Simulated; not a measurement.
# Cu_Zn in ZnO (P6_3mc), charge 0, part 2 of 2

Wanted: the geometry of Cu_Zn at charge 0 in ZnO (P6_3mc), and the states that it brings. We take a cell of 72 host atoms with 1 Zn taken out and 1 Cu put in.

Plane-wave PAW DFT, r2SCAN; relaxation and single points of a defect supercell.

So far: Starting point; Relaxation, r2SCAN.

## Step 3: Single point

Level of this step: plane-wave PAW DFT, r2SCAN; single point of a neutral defect supercell on the structure relaxed with r2SCAN; PAW set soft_1.

The relaxed structure is kept and the sampling changed to a 2×2×2 shifted mesh. This run also reports how far each state near the gap is spread, and the spin density at the nuclei.

The sampling is now a 2×2×2 shifted mesh.

The input, q0_M1.point/input.yaml:

```yaml
crystal:
  checkpoint: "../q0_M1.relax.run"
  host: checkpoint
basis:
  ecutwfc: 500
  xc_grid: 2
hamiltonian:
  xc: r2scan
  pseudopotentials: { kind: paw, paw: { folder: soft_1 } }
kpoints:
  mp_grid: { grid: [2, 2, 2], shift: [0.5, 0.5, 0.5] }
magnetization:
  spin_polarized: true
  initial_magnetization: 1
  spin_locking: { lock_magnetization: hard }
scf:
  occupations: { method: fermi_dirac, width: 0.01 }
  max_iter: 80
output:
  forces: true
  eigenvalues: true
  charged_corrections:
    epsilon: [5.3, 5.3, 5.34]
    static_epsilon: [10.07, 10.07, 10.93]
    defect_position: [0.444444, 0.555556, 0.500209]
  eigenstates: { localisation: true }
  populations: true
  efg: {}
checkpoint:
  read: "../q0_M1.relax.run"
  write: "../q0_M1.point.run"
  compress: false
  write_wavefunctions: false
  write_every: 100000
```

The run is started by

```console
dft run input.yaml --threads 8 --pin off --max-ram 15073MiB --backend cpu --events-out ev --progress --plain --runs-dir out
```

Numbers of over 12 decimals in the logs are rounded to 6 here.

What it wrote:

```text
[...]
crystal.checkpoint: the structure is that of <dir>, a `relax` run, at its step 7: its result, under r2scan at a charge of 0 e; 72 atoms read, 0 with a starting moment; crystal.structure_sha256 for this input is
[...]
Crystal: 72 atoms, lattice volume = 850.248 Å³
Basis set: ecut = 500 eV, 21561 PW (Γ), exchange–correlation on 144×144×160 points (8 copies of the dense FFT grid, shifted against one another)
Bands: 400, of which v1, the nominal top of the filled ones, is band 328 counted from 1 (327 counted from 0)
Symmetry: 1 space group operations
[...]
k-points: 4 of 8 (time reversal used)
[...]
Stability of the state it starts from, as read at its close in the collinear treatment: not read, because the mixer in use, unlike msr1, does not test its closes by its own steps (another_mixer); its run was given moments
Starting moments: Σ|m| = 1 μB on 72 of 72 sites; this step starts from the density that it was given
[...]
SCF iter  10: F=-143520.539431 eV  HF=-143520.539431 eV  |F-HF|=5.13e-8  |Δ(HF+E_count)|=   1.15e-7  Δρ=2.15e-6 (↑1.67e-6 ↓2.15e-6)  dr2=4.29e-8  dr2_τ=2.89e-10  dr2_m=1.26e-9  M=1.000 μB ∫|m|=1.098 μB  ethr=1.53e-11  ⟨swp⟩=3.5  Hψ=8476  notcnv=0
SCF 1 converged in 10 iterations: F = -143520.539431 eV  dr2 = 4.29e-8
[...]
this state was not tested for a lower state beside it, because the mixer in use, unlike msr1, does not test its closes by its own steps (another_mixer; see scf.mixing.algorithm and scf.lower_state_search)
SCF converged after 10 iterations
Magnetization: 1.0000 μB (328.0000 up, 327.0000 down)
Absolute magnetization: 1.0949 μB (∫|ρ↑−ρ↓|, with the PAW one-centre terms)
[...]
Per-site moments (μB) at R_I (Å): [(3.9553939876053266e-5, 0.812558), (0.0001133, 0.812048), (0.000112055, 0.810586), [... 69 left out ...]
Free energy (F): -143520.539431 eV
[...]
Internal energy: -143520.539431 eV  (E = F + TS)
E sigma→0 (E₀):  -143520.539431 eV
Fermi energy:    7.623286 (↑ 7.988889, ↓ 7.623286) eV
[...]
--- Forces (eV/Å), atoms counted from 1 ---
  atom   1  Zn    -0.00657280     0.00586703     0.00906880
  atom   2  Zn     0.01056611    -0.00568799     0.00651631
  [... 6 atoms left out ...]
  atom   9  Zn    -0.01099121     0.00485843     0.00627565
  [... 1 atom left out ...]
  atom  11  O      0.00382093     0.00719241    -0.01425827
  [... 18 atoms left out ...]
  atom  30  Zn     0.00898112    -0.00433075     0.00856988
  [... 4 atoms left out ...]
  atom  35  O      0.00209958     0.00022929    -0.00844302
  [... 1 atom left out ...]
  atom  37  Zn    -0.00826141     0.00356034     0.00450168
  atom  38  Cu     0.00666531    -0.01652889     0.01940529
  [... 1 atom left out ...]
  atom  40  O      0.00062366     0.00262312    -0.00763592
  atom  41  Zn    -0.00896144     0.01121730     0.01426480
  [... 1 atom left out ...]
  atom  43  O     -0.00465434     0.00388192    -0.01720650
  [... 18 atoms left out ...]
  atom  62  Zn     0.00695417    -0.00525617     0.01006346
  [... 10 atoms left out ...]
  max |Σ_I F_I| component: 3.52e-3 eV/Å
--- PAW observables at the nuclei: V_zz in 10²¹ V/m², potentials from the cell's mean, atoms counted from 1 ---
  [... 16 lines on atoms farther from the defect left out ...]
  atom   9  Zn V_zz =    +1.118029   η = 0.6949   by run symmetry: allowed
            electrostatic potential = -3945.693192 V   contact ρ = 169865.388714 e/Å³   contact ρ_s (e/Å³): all electrons -0.033621, valence -0.030435
  [... 2 lines on atoms farther from the defect left out ...]
  atom  11  O  V_zz =    +1.855242   η = 0.1077   by run symmetry: allowed
[...]
atom  30  Zn V_zz =    -1.064897   η = 0.4868   by run symmetry: allowed
[...]
atom  35  O  V_zz =    +1.243586   η = 0.7289   by run symmetry: allowed
[...]
atom  37  Zn V_zz =    +1.010962   η = 0.1340   by run symmetry: allowed
[...]
atom  38  Cu V_zz =   -19.650406   η = 0.8649   by run symmetry: allowed
[...]
atom  40  O  V_zz =    +1.682148   η = 0.4897   by run symmetry: allowed
[...]
atom  41  Zn V_zz =    +1.218862   η = 0.6214   by run symmetry: allowed
[...]
atom  43  O  V_zz =    +1.935389   η = 0.1436   by run symmetry: allowed
[...]
atom  62  Zn V_zz =    -1.079194   η = 0.4650   by run symmetry: allowed
[...]
--- Band table (eV; the first three rows and the last of 8) ---
[...]
[... further k-points left out ...]
--- Löwdin populations: 72 sites ---
  site symbol       q [e]    m [muB]
     0     Zn     10.5183    -0.0000
     1     Zn     10.5180     0.0000
  [... 6 atoms left out ...]
     8     Zn     10.5180     0.0011
  [... 1 atom left out ...]
    10      O      7.2495     0.0931
  [... 18 atoms left out ...]
    29     Zn     10.5184     0.0009
  [... 4 atoms left out ...]
    34      O      7.2720     0.0524
  [... 1 atom left out ...]
    36     Zn     10.5191     0.0008
    37     Cu     17.8012     0.6297
  [... 1 atom left out ...]
    39      O      7.2551     0.0822
    40     Zn     10.5179     0.0012
  [... 1 atom left out ...]
    42      O      7.2458     0.0993
  [... 18 atoms left out ...]
    61     Zn     10.5184     0.0009
  [... 10 atoms left out ...]
  spilling = 0.009087 (of n_electrons = 655.000000)
```

The job ended after 3 min (8 threads of Arm Neoverse V2, shared host; peak memory 10 GiB; 24 min of CPU time).

Under r2SCAN at a 2×2×2 shifted mesh the largest force component on this structure is 0.02 eV/Å.

States next to the filling edge at the first k-point, on the run's own zero (eigenstates.tsv). The participation number counts the atoms that a state is spread over, of 72; bands count from 0.

```csv
spin,band,energy (eV),occupation,participation,largest share on,share
down,321,6.524,1.00,53.7,O39,0.04
down,322,6.607,1.00,36.3,Cu38,0.12
down,323,6.676,1.00,39.1,Cu38,0.11
down,324,6.762,1.00,9.7,Cu38,0.30
down,325,6.927,1.00,4.7,Cu38,0.43
down,326,7.298,1.00,3.2,Cu38,0.53
down,327,7.978,0.00,2.2,Cu38,0.66
down,328,9.585,0.00,71.4,O44,0.02
down,329,10.449,0.00,59.6,O19,0.02
down,330,10.482,0.00,59.6,Zn34,0.03
down,331,10.749,0.00,70.5,O64,0.02
up,322,6.521,1.00,56.9,O16,0.04
up,323,6.556,1.00,49.7,Cu38,0.06
up,324,6.622,1.00,49.7,Cu38,0.06
up,325,6.712,1.00,18.8,Cu38,0.19
up,326,6.752,1.00,27.0,Cu38,0.14
up,327,6.915,1.00,8.2,Cu38,0.30
up,328,9.573,0.00,71.3,O12,0.02
up,329,10.442,0.00,59.5,O19,0.02
up,330,10.467,0.00,59.6,Zn34,0.02
up,331,10.738,0.00,70.7,O64,0.02
up,332,11.363,0.00,57.0,O31,0.03
```

Under r2SCAN at the first k-point of a 2×2×2 shifted mesh, the highest filled state is spin down, spread over 3 of 72 atoms, and the lowest empty one, 0.68 eV above it, is spin down, spread over 2 of 72 atoms.

Löwdin populations of the atoms near the centre, and their excess over far atoms of the same element, which can also hold differences between inequivalent host sites (the log counts sites from 0):

```csv
atom,distance from the centre (Å),electrons,excess
Cu38,0.15,17.801,-
O35,1.94,7.272,-0.044
O40,1.95,7.255,-0.060
O43,2.00,7.246,-0.070
O11,2.00,7.250,-0.066
Zn37,3.14,10.519,0.001
Zn41,3.19,10.518,-0.001
Zn9,3.20,10.518,-0.001
```

The largest moments in the atoms' spheres: Cu38 0.66, O43 0.07, O11 0.07, O40 0.06, O35 0.04, O27 0.01 μB.

Isotropic hyperfine couplings from the contact spin densities (Fermi contact term with core polarisation, no dipolar part), the largest:

```csv
atom,isotope,distance from the centre (Å),contact spin density (e/Å³),A (MHz)
Cu38,63Cu,0.15,-0.661,-116.2
O40,17O,1.95,0.251,-22.6
O43,17O,2.00,0.225,-20.2
O11,17O,2.00,0.208,-18.7
O35,17O,1.94,0.144,-12.9
Zn70,67Zn,3.28,-0.0654,-2.7
Zn6,67Zn,3.28,-0.0603,-2.5
Zn45,67Zn,3.21,-0.0554,-2.3
Zn13,67Zn,3.21,-0.0544,-2.3
O27,17O,4.97,0.0237,-2.1
```

From the caveats of place-levels on the r2SCAN run of this state at a 2×2×2 shifted mesh, each cut to its opening words:

- charge 0 (1 μB): its displacements don't fall off away from the defect: farther atoms stand 0.012 Å off the host's places
- charge 0 (1 μB): flagged: stability check not made

## Step 4: What came out

| Quantity | Value |
| --- | --- |
| charge | 0 |
| total moment | 1.00 μB, locked in the input |
| energy gained in the first finished relaxation of this state as set up | 1.23 eV, from the randomly displaced start |
| largest displacement from the ideal sites | 0.15 Å |
| neighbours of Cu38 | O 1.92, O 1.93, O 2.01, O 2.05, Zn 3.10, Zn 3.11, Zn 3.12, Zn 3.12 Å |
| move of Cu38 off its site | 0.15 Å |
| highest filled state at the first k-point | spin down, spread over 3 of 72 atoms |
| lowest empty state at the first k-point | 0.68 eV above it, spin down, spread over 2 of 72 atoms |
| largest moment in an atom's sphere | 0.66 μB on Cu38 |
| largest contact hyperfine coupling | -116 MHz (63Cu, Cu38) |

In words: At charge 0 the cell relaxes by 1.23 eV from its start (a figure that depends in part on that start) in its first finished relaxation; after the last one (r2SCAN) atoms stand up to 0.15 Å from the ideal sites; at the first k-point the highest filled state is spread over 3 of 72 atoms and the lowest empty one lies 0.68 eV above it. place-levels (r2SCAN) holds charge 0 at 1 μB, and puts (+1/0) at 0.03 eV and (0/−1) at 1.23 eV (with band filling) above the valence top, with a gap of 1.23 eV. The energy fell by 1.235 eV from the randomly displaced start; against the sites as typed, Cu38 ends farthest off, by 0.15 Å, once the mean shift is taken out. Keep in mind: r2SCAN makes the gap too small and tends to spread out bound carriers.

[Logs are printed without paths, hosts, clocks, repeated set-up lines and the standing remarks that a program may print on its own settings, such as how far it seeks lower states.]

[Hosts, paths, dates, database ids (printed as entryN), source tags and the programs' standing remarks are cut or masked in the printed files.]

[A defect's name tells the site on which it was built; relaxed atoms can leave that site.]

[For some hosts the program warned that the k-mesh of the response run may be too coarse for force constants and the static dielectric constant; such warnings are not shown here.]
